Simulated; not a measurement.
## Knight shifts in TaGa3

Aim: the contact shift that conduction electrons give to the nuclei of TaGa3, and how far it is converged.

Method: DFT, PBE, plane-wave PAW, default files (PAW set soft_2), collinear spin, scalar-relativistic.

## (1) The starting structure

It takes space group I4/mmm (No. 139, tetragonal). The conventional cell has a = 3.790 Å, b = 3.790 Å, c = 8.940 Å, α = 90.00°, β = 90.00°, γ = 90.00°. Nearest to Ta lie 12 Ga at 2.68 to 2.93 Å. Nearest to Ga lie 8 Ga at 2.68 to 2.93 Å and 4 Ta at 2.93 Å. Nearest to Ga lie 4 Ta at 2.68 Å and 8 Ga at 2.93 Å. Farther neighbours are not listed.

The cell is an entry of the Crystallography Open Database; it need not be the form that is stable at ambient conditions.

## (2) Applying a field to the spins

A field acting on the spins alone polarises the electrons at the Fermi level, and through exchange the cores. The spin density that this leaves at a nucleus gives the contact field (2μ₀/3) μB ρ_s, and its ratio to B is the isotropic contact shift K; the spin-dipolar anisotropy is not included. The field, 300 T, is far above laboratory fields so that the moment stands clear of numerical noise; it splits the spins by 35 meV, against a smearing of 100 meV. The net moment comes from states near the Fermi level, so the mesh must be dense.

input.yaml

```yaml
crystal:
  lattice:
    - [-1.895, 1.895, 4.47]
    - [1.895, -1.895, 4.47]
    - [1.895, 1.895, -4.47]
  atoms:
    - { symbol: Ta, position: [0.0, 0.0, 0.0] }
    - { symbol: Ga, position: [0.25, 0.75, 0.5] }
    - { symbol: Ga, position: [0.75, 0.25, 0.5] }
    - { symbol: Ga, position: [0.5, 0.5, 0.0] }
kpoints:
  mp_grid: { grid: [16, 16, 16] }
scf:
  lower_state_search: "off"
  occupations: { method: fermi_dirac, width: 0.1 }
  convergence: { dr2_threshold: 1.0e-10 }
hamiltonian:
  xc: pbe
output:
  efg:
    contact_densities: true
    quadrupole_moments_barn: { Ta: 3.17, Ga: 0.107 }
  forces: false
  dos: { de: 0.02 }
  write_density: true
  write_potential: true
  elf: true
  volumetric_format: npy
magnetization:
  spin_polarized: true
  magnetic_field: 300
```

Command:

```sh
$ dft run input.yaml --threads 4 --pin off --max-ram 8192MiB --backend cpu --events-out ev --progress --plain --runs-dir out
```

Numbers of over 12 decimals in the logs are rounded to 6 here.

Output:

```text
[a pick of lines, long numbers rounded; other set-up, energy and force rows are left out]
Functional definition: PBE
Basis set: ecut = 420 eV, 1267 PW (Γ)
Symmetry: 16 space group operations
k-points: 349 of 4096
SCF iter   1: F=—  HF=-21282.603516 eV  |F-HF|=—  |Δ(HF+E_count)|=         —  Δρ=2.38e-2 (↑2.38e-2 ↓2.37e-2)  dr2=2.50e0  dr2_m=1.53e-5  M=0.012 μB ∫|m|=0.012 μB  β_m=1.00  ethr=3.10e-3  ⟨swp⟩=5.7  Hψ=98360  notcnv=0
preconditioner: auto → Kerker (q_TF=auto, 2.634 Å⁻¹)  [metal: Δε(μ)=0.005 eV  Ē_g=13.232 eV  σ=0.100 eV  W_gap=0.01  n_scr=14 (ndim 8)  ℏωp=30.7 eV  f_vac=0.000  D(μ)=0.72/eV (n_scr^D=2)]
SCF iter   2: F=—  HF=-21282.232955 eV  |F-HF|=—  |Δ(HF+E_count)|=   3.71e-1  Δρ=1.68e-2 (↑1.68e-2 ↓1.68e-2)  dr2=1.09e0  dr2_m=2.63e-6  M=0.016 μB ∫|m|=0.016 μB  β_m=1.00  ethr=3.10e-3  ⟨swp⟩=2.0  Hψ=31387  notcnv=0
SCF iter   3: F=—  HF=-21279.901442 eV  |F-HF|=—  |Δ(HF+E_count)|=    2.33e0  Δρ=2.59e-2 (↑2.39e-2 ↓2.59e-2)  dr2=1.71e-1  dr2_m=3.33e-1  M=2.350 μB ∫|m|=2.350 μB  ethr=2.10e-3  ⟨swp⟩=2.5  Hψ=34446  notcnv=0
SCF iter   4: F=—  HF=-21281.690268 eV  |F-HF|=—  |Δ(HF+E_count)|=         —  Δρ=2.08e-2 (↑2.08e-2 ↓1.84e-2)  dr2=9.90e-2  dr2_m=2.02e-1  M=0.381 μB ∫|m|=0.470 μB  β_m=0.30  ethr=3.30e-4  ⟨swp⟩=2.0  Hψ=38922  notcnv=0  defer=203
SCF iter   5: F=—  HF=-21281.799446 eV  |F-HF|=—  |Δ(HF+E_count)|=   1.09e-1  Δρ=1.56e-2 (↑1.56e-2 ↓1.42e-2)  dr2=7.09e-2  dr2_m=1.15e-1  M=0.292 μB ∫|m|=0.379 μB  β_m=0.30  ethr=1.90e-4  ⟨swp⟩=1.5  Hψ=30858  notcnv=0  defer=203
SCF iter   6: F=—  HF=-21281.858235 eV  |F-HF|=—  |Δ(HF+E_count)|=   5.88e-2  Δρ=1.08e-2 (↑1.05e-2 ↓1.08e-2)  dr2=6.56e-3  dr2_m=6.62e-2  M=0.224 μB ∫|m|=0.308 μB  β_m=0.30  ethr=1.36e-4  ⟨swp⟩=2.0  Hψ=42261  notcnv=0  defer=203
SCF iter   7: F=—  HF=-21281.897026 eV  |F-HF|=—  |Δ(HF+E_count)|=   3.88e-2  Δρ=8.21e-3 (↑7.97e-3 ↓8.21e-3)  dr2=1.28e-3  dr2_m=3.82e-2  M=0.179 μB ∫|m|=0.254 μB  β_m=0.30  ethr=1.26e-5  ⟨swp⟩=2.1  Hψ=36493  notcnv=0  defer=203
SCF iter   8: F=—  HF=-21281.920279 eV  |F-HF|=—  |Δ(HF+E_count)|=   2.33e-2  Δρ=6.22e-3 (↑6.17e-3 ↓6.22e-3)  dr2=5.35e-4  dr2_m=2.24e-2  M=0.144 μB ∫|m|=0.212 μB  β_m=0.30  ethr=2.45e-6  ⟨swp⟩=2.0  Hψ=38911  notcnv=0  defer=203
SCF iter   9: F=—  HF=-21281.934022 eV  |F-HF|=—  |Δ(HF+E_count)|=   1.37e-2  Δρ=4.80e-3 (↑4.73e-3 ↓4.80e-3)  dr2=3.37e-4  dr2_m=1.33e-2  M=0.117 μB ∫|m|=0.178 μB  β_m=0.65  ethr=1.03e-6  ⟨swp⟩=2.0  Hψ=40053  notcnv=0  defer=203
SCF iter  10: F=—  HF=-21281.954662 eV  |F-HF|=—  |Δ(HF+E_count)|=   2.06e-2  Δρ=6.02e-4 (↑6.02e-4 ↓5.52e-4)  dr2=2.96e-5  dr2_m=1.90e-4  M=0.030 μB ∫|m|=0.051 μB  β_m=0.78  ethr=6.48e-7  ⟨swp⟩=3.0  Hψ=44805  notcnv=0  defer=203
SCF iter  11: F=—  HF=-21281.955133 eV  |F-HF|=—  |Δ(HF+E_count)|=         —  Δρ=2.51e-4 (↑2.51e-4 ↓2.18e-4)  dr2=3.03e-5  dr2_m=2.24e-5  M=0.017 μB ∫|m|=0.017 μB  β_m=0.78  ethr=5.69e-8  ⟨swp⟩=7.4  Hψ=84877  notcnv=0
SCF iter  12: F=—  HF=-21281.955151 eV  |F-HF|=—  |Δ(HF+E_count)|=   1.86e-5  Δρ=1.37e-4 (↑1.14e-4 ↓1.37e-4)  dr2=1.48e-5  dr2_m=4.28e-6  M=0.019 μB ∫|m|=0.019 μB  β_m=0.64  ethr=5.69e-8  ⟨swp⟩=2.0  Hψ=43432  notcnv=0
SCF iter  13: F=—  HF=-21281.955130 eV  |F-HF|=—  |Δ(HF+E_count)|=   2.14e-5  Δρ=7.57e-5 (↑7.57e-5 ↓7.11e-5)  dr2=8.91e-7  dr2_m=2.96e-6  M=0.020 μB ∫|m|=0.020 μB  β_m=0.82  ethr=2.84e-8  ⟨swp⟩=2.0  Hψ=37721  notcnv=0
SCF iter  14: F=—  HF=-21281.955135 eV  |F-HF|=—  |Δ(HF+E_count)|=   5.43e-6  Δρ=1.38e-5 (↑1.38e-5 ↓1.22e-5)  dr2=3.92e-8  dr2_m=9.44e-8  M=0.021 μB ∫|m|=0.021 μB  β_m=0.91  ethr=1.71e-9  ⟨swp⟩=2.2  Hψ=41263  notcnv=0
SCF iter  15: F=—  HF=-21281.955135 eV  |F-HF|=—  |Δ(HF+E_count)|=   2.22e-7  Δρ=1.94e-6 (↑1.35e-6 ↓1.94e-6)  dr2=1.55e-9  dr2_m=1.31e-9  M=0.021 μB ∫|m|=0.021 μB  β_m=0.96  ethr=7.55e-11  ⟨swp⟩=2.8  Hψ=42267  notcnv=0
SCF iter  16: F=—  HF=-21281.955135 eV  |F-HF|=—  |Δ(HF+E_count)|=   3.26e-9  Δρ=4.98e-7 (↑4.98e-7 ↓4.87e-7)  dr2=4.53e-10  dr2_m=3.12e-11  M=0.021 μB ∫|m|=0.021 μB  β_m=0.85  ethr=2.99e-12  ⟨swp⟩=2.2  Hψ=40947  notcnv=0
SCF iter  17: F=—  HF=-21281.955135 eV  |F-HF|=—  |Δ(HF+E_count)|=  2.95e-10  Δρ=2.47e-7 (↑2.41e-7 ↓2.47e-7)  dr2=8.15e-11  dr2_m=6.37e-12  M=0.021 μB ∫|m|=0.021 μB  β_m=0.76  ethr=1.00e-12  ⟨swp⟩=2.0  Hψ=68520  notcnv=0
SCF iter  18: F=-21281.955135 eV  HF=-21281.955135 eV  |F-HF|=7.28e-12  |Δ(HF+E_count)|=  7.28e-11  Δρ=8.48e-8 (↑7.44e-8 ↓8.48e-8)  dr2=1.23e-11  dr2_m=9.09e-13  M=0.021 μB ∫|m|=0.021 μB  β_m=0.88  ethr=1.00e-12  ⟨swp⟩=3.0  Hψ=52266  notcnv=0
SCF iter  19: F=-21281.955135 eV  HF=-21281.955135 eV  |F-HF|=0.00e0  |Δ(HF+E_count)|=  7.28e-12  Δρ=1.89e-8 (↑1.75e-8 ↓1.89e-8)  dr2=1.40e-12  dr2_m=4.32e-14  M=0.021 μB ∫|m|=0.021 μB  ethr=1.00e-12  ⟨swp⟩=1.0  Hψ=47464  notcnv=0
SCF converged after 19 iterations
Magnetization: 0.0212 μB (26.0106 up, 25.9894 down)
Absolute magnetization: 0.0212 μB (∫|ρ↑−ρ↓|, with the PAW one-centre terms)
Per-site moments (μB) at R_I (Å): [(0.010470, 1.105473), (0.000981472, 1.105473), (0.000981472, 1.105473), (0.000953403, 1.105473)]
Free energy (F): -21281.955135 eV
Fermi energy:    14.881674 eV
--- PAW observables at the nuclei: V_zz in 10²¹ V/m², potentials from the cell's mean, atoms counted from 1 ---
  atom   1  Ta V_zz =    -9.692881   η = 0.0000   by run symmetry: allowed   C_q = -742.9618 MHz
            electrostatic potential = -14493.642062 V   contact ρ = 8154389.787174 e/Å³   contact ρ_s (e/Å³): all electrons +0.181173, valence +0.190653
  atom   2  Ga V_zz =    -1.469623   η = 0.0000   by run symmetry: allowed   C_q = -3.8023 MHz
            electrostatic potential = -4139.302980 V   contact ρ = 187417.258557 e/Å³   contact ρ_s (e/Å³): all electrons +0.055661, valence +0.055415
  atom   3  Ga V_zz =    -1.469623   η = 0.0000   by run symmetry: allowed   C_q = -3.8023 MHz
            electrostatic potential = -4139.302980 V   contact ρ = 187417.258557 e/Å³   contact ρ_s (e/Å³): all electrons +0.055661, valence +0.055415
  atom   4  Ga V_zz =   +13.412985   η = 0.0000   by run symmetry: allowed   C_q = +34.7027 MHz
            electrostatic potential = -4139.365387 V   contact ρ = 187431.136655 e/Å³   contact ρ_s (e/Å³): all electrons -0.014919, valence -0.014829
--- Band table (eV; the first three rows and the last of 698) ---
  k-point 0 ↑: bands = ["-53.4897", "-20.0691", "-20.0691", "-19.9288", "-0.7773", "-0.6464", "-0.6394", "-0.4920", "-0.4920", "-0.4796", "-0.4796", "-0.4771", "-0.4563", "-0.4457", "-0.2526", "-0.2473", "-0.2473", "-0.2028", "-0.0463", "2.6671", "9.3587", "10.9535", "12.1479", "12.5241", "12.5241", "14.5156", "15.4364", "16.3062", "16.3062", "18.1845", "18.2402", "18.9045"]
  k-point 1 ↑: bands = ["-53.4896", "-20.0714", "-20.0708", "-19.9285", "-0.7661", "-0.6370", "-0.6317", "-0.4938", "-0.4915", "-0.4909", "-0.4771", "-0.4691", "-0.4463", "-0.4380", "-0.2612", "-0.2563", "-0.2425", "-0.2090", "-0.0616", "2.7595", "9.4362", "10.8768", "12.0122", "12.0777", "12.6009", "14.6266", "15.1322", "16.4298", "16.6689", "17.6474", "18.1733", "18.9627"]
  k-point 2 ↑: bands = ["-53.4894", "-20.0779", "-20.0759", "-19.9276", "-0.7379", "-0.6104", "-0.6090", "-0.5064", "-0.4991", "-0.4898", "-0.4678", "-0.4556", "-0.4239", "-0.4202", "-0.2818", "-0.2754", "-0.2442", "-0.2263", "-0.1000", "3.0356", "9.6543", "10.7074", "11.1655", "11.9072", "12.7434", "13.4078", "16.2204", "16.7217", "16.9447", "17.1176", "17.9472", "19.2081"]
  k-point 348 ↓: bands = ["-53.4497", "-20.0272", "-20.0272", "-19.8900", "-0.7262", "-0.6888", "-0.6202", "-0.6202", "-0.5152", "-0.5060", "-0.4569", "-0.4174", "-0.2472", "-0.2472", "-0.2448", "-0.2448", "-0.1691", "-0.1475", "-0.0112", "4.5240", "5.0653", "11.4689", "13.1905", "13.1905", "13.4461", "15.0752", "15.0752", "15.5110", "17.8062", "18.7112", "19.3667", "19.4372"]
```

Run time: 81 s. Hardware: 4 threads of Arm Neoverse N1, shared host; peak memory 1.1 GiB; 5.3 min of CPU time.

The moment is 0.0212 μB a cell, a spin susceptibility of 9.85 × 10⁻⁶ emu per mole of atoms. With 7.769 T for 1 e/Å³:

```
 site  nucleus  contact shift (ppm)  from valence states  rest (mostly cores)
   Ta    181Ta                 4690                 4940                 -246
Ga(1)     71Ga                 1440                 1440                  6.4
Ga(2)     71Ga                 -386                 -384                 -2.3
```

The split depends on the files: semicore shells that they treat as valence count in the first part.

## (3) Is the response linear?

The shift is a ratio that holds only while the moment grows in step with the field, so the field is doubled.

input.yaml, as its differences from that of step 2:

```diff
@@ -23,9 +23,4 @@
   forces: false
-  dos: { de: 0.02 }
-  write_density: true
-  write_potential: true
-  elf: true
-  volumetric_format: npy
 magnetization:
   spin_polarized: true
-  magnetic_field: 300
+  magnetic_field: 600
```

Output:

```text
[a pick of lines, long numbers rounded; other set-up, energy and force rows are left out]
[...]
Basis set: ecut = 420 eV, 1267 PW (Γ)
Symmetry: 16 space group operations
k-points: 349 of 4096
[...]
SCF converged after 19 iterations
Magnetization: 0.0423 μB (26.0212 up, 25.9788 down)
Absolute magnetization: 0.0424 μB (∫|ρ↑−ρ↓|, with the PAW one-centre terms)
Per-site moments (μB) at R_I (Å): [(0.020942, 1.105473), (0.00196534, 1.105473), (0.00196534, 1.105473), (0.0019111, 1.105473)]
Free energy (F): -21281.955686 eV
Fermi energy:    14.880706 eV
[...]
atom   1  Ta V_zz =    -9.684053   η = 0.0000   by run symmetry: allowed   C_q = -742.2852 MHz
[...]
atom   2  Ga V_zz =    -1.471164   η = 0.0000   by run symmetry: allowed   C_q = -3.8063 MHz
[...]
atom   3  Ga V_zz =    -1.471164   η = 0.0000   by run symmetry: allowed   C_q = -3.8063 MHz
[...]
atom   4  Ga V_zz =   +13.411895   η = 0.0000   by run symmetry: allowed   C_q = +34.6999 MHz
[...]
```

The job ended after 77 s (4 threads; peak memory 1.1 GiB).

The moment goes from 0.0212 to 0.0423 μB, a factor of 2.00, and the shift of Ta from 4690 to 4690 ppm. The response is linear on all sites, to 3 % of the larger of shift and valence part or 3 ppm; the largest move is +2 ppm, on Ga(2).

## (4) Other settings

Each row names what differs in the settings from the first run, the PAW files staying the same unless named (PBE, default files (PAW set soft_2), mesh 16×16×16, fermi dirac smearing of 0.1 eV, cutoff 420 eV, 300 T). Shifts in ppm; times on 4 threads of Arm Neoverse N1, shared host.

```
           run  time  χ_s (10⁻⁶ emu/mol)    Ta  Ga(1)  Ga(2)
     first run  81 s                9.85  4690   1440   -386
volume × 1.040  75 s                11.3  6370   1910   -274
    mesh 8×8×8  15 s                9.19  2640   1250   -240
           LDA  71 s                9.96  5210   1960    -62
```

## (5) Outcome

```
181Ta contact shift       : 4690 ppm
71Ga contact shift, Ga(1) : 1440 ppm
71Ga contact shift, Ga(2) : -386 ppm
spin susceptibility       : 9.85 × 10⁻⁶ emu per mole of atoms
```

The spin part of the Knight shift is 4690 ppm on Ta, 1440 ppm on Ga(1) and -386 ppm on Ga(2) in the first run. For its size, with shifts under 60 ppm counted as 60, Ga(2) moves most with the settings. No row of the table has a finer mesh on this cell, so the value may still hold a sampling error; the coarser mesh 8×8×8 differs by +147 ppm on Ga(2). Another functional changes the shift of Ga(2) by +325 ppm (LDA). Over the rows of this table on the first cell the shift spans 2640 to 5210 ppm on Ta, 1250 to 1960 ppm on Ga(1) and -386 to -62 ppm on Ga(2). 1 further run of this session (failed, refused or on trial settings) is not shown. The orbital shift is left out; on d- and f-block metals such as Ta it can be large. Spin-orbit coupling is missing.

[Logs are printed without paths, hosts, clocks, repeated set-up lines and the standing remarks that a program may print on its own settings, such as how far it seeks lower states.]

[Hosts, paths, dates, database ids (printed as entryN), source tags and the programs' standing remarks are cut or masked in the printed files.]
